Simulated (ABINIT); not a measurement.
Planning a run of ABINIT 10.8.3 on ZnCl2 (P4_2/nmc). The input:

```
acell 3*1.0 Angstrom
rprim 
  3.700000000000 0.000000000000 0.000000000000
  0.000000000000 3.700000000000 0.000000000000
  0.000000000000 0.000000000000 10.670000000000
ntypat 2
znucl 30 17
natom 6
typat 1 1 2 2 2 2
xred 
  0.000000000000 0.000000000000 0.000000000000
  0.500000000000 0.500000000000 0.500000000000
  0.000000000000 0.500000000000 0.125000000000
  0.000000000000 0.500000000000 0.625000000000
  0.500000000000 0.000000000000 0.375000000000
  0.500000000000 0.000000000000 0.875000000000
pp_dirpath "pseudos"
pseudos "Zn.upf, Cl.upf"
ecut 30
ngkpt 4 4 1
nshiftk 1
shiftk 0 0 0
kptopt 1
chksymbreak 0
iscf -2
irdden 1
istwfk *1
nband 185
nbdbuf 16
tolwfr 1e-09
nstep 60
prtvol 0
indata_prefix "in"
outdata_prefix "out"
tmpdata_prefix "tmp"
```

The database entry behind the starting cell has ideal inner coordinates that were not refined, so it need not match the best structure at ambient conditions.

```sh
OMP_NUM_THREADS=1 mpirun -n 8 abinit run.abi > log
```

Question: Estimate wall time and host memory on 8 MPI ranks of Arm Neoverse N1, shared host.

It took 1.9 min; on shared hardware allow 57 s to 3.8 min. Peak host memory was 0.78 GiB.

[Paths, hosts, dates, memory and timing lines, banners, echoed tables and standing remarks are left out of the program output.]

[Logs are printed without paths, hosts, clocks, repeated set-up lines and the standing remarks that a program may print on its own settings, such as how far it seeks lower states.]

[Runs of the session that timed out or met a known fault of the program may be left out.]

[Hosts, paths, dates, database ids (printed as entryN), source tags and the programs' standing remarks are cut or masked in the printed files.]

[G0W0 gaps are taken among the corrected bands and points alone; a level outside them can change the order at an edge.]

[Where the unnamed code stands beside ABINIT at settings called matched, ABINIT's density can come from a denser mesh and the files from another edition; pairs whose starting gaps differed by over 0.03 eV were left out, so agreement reads better than it is.]
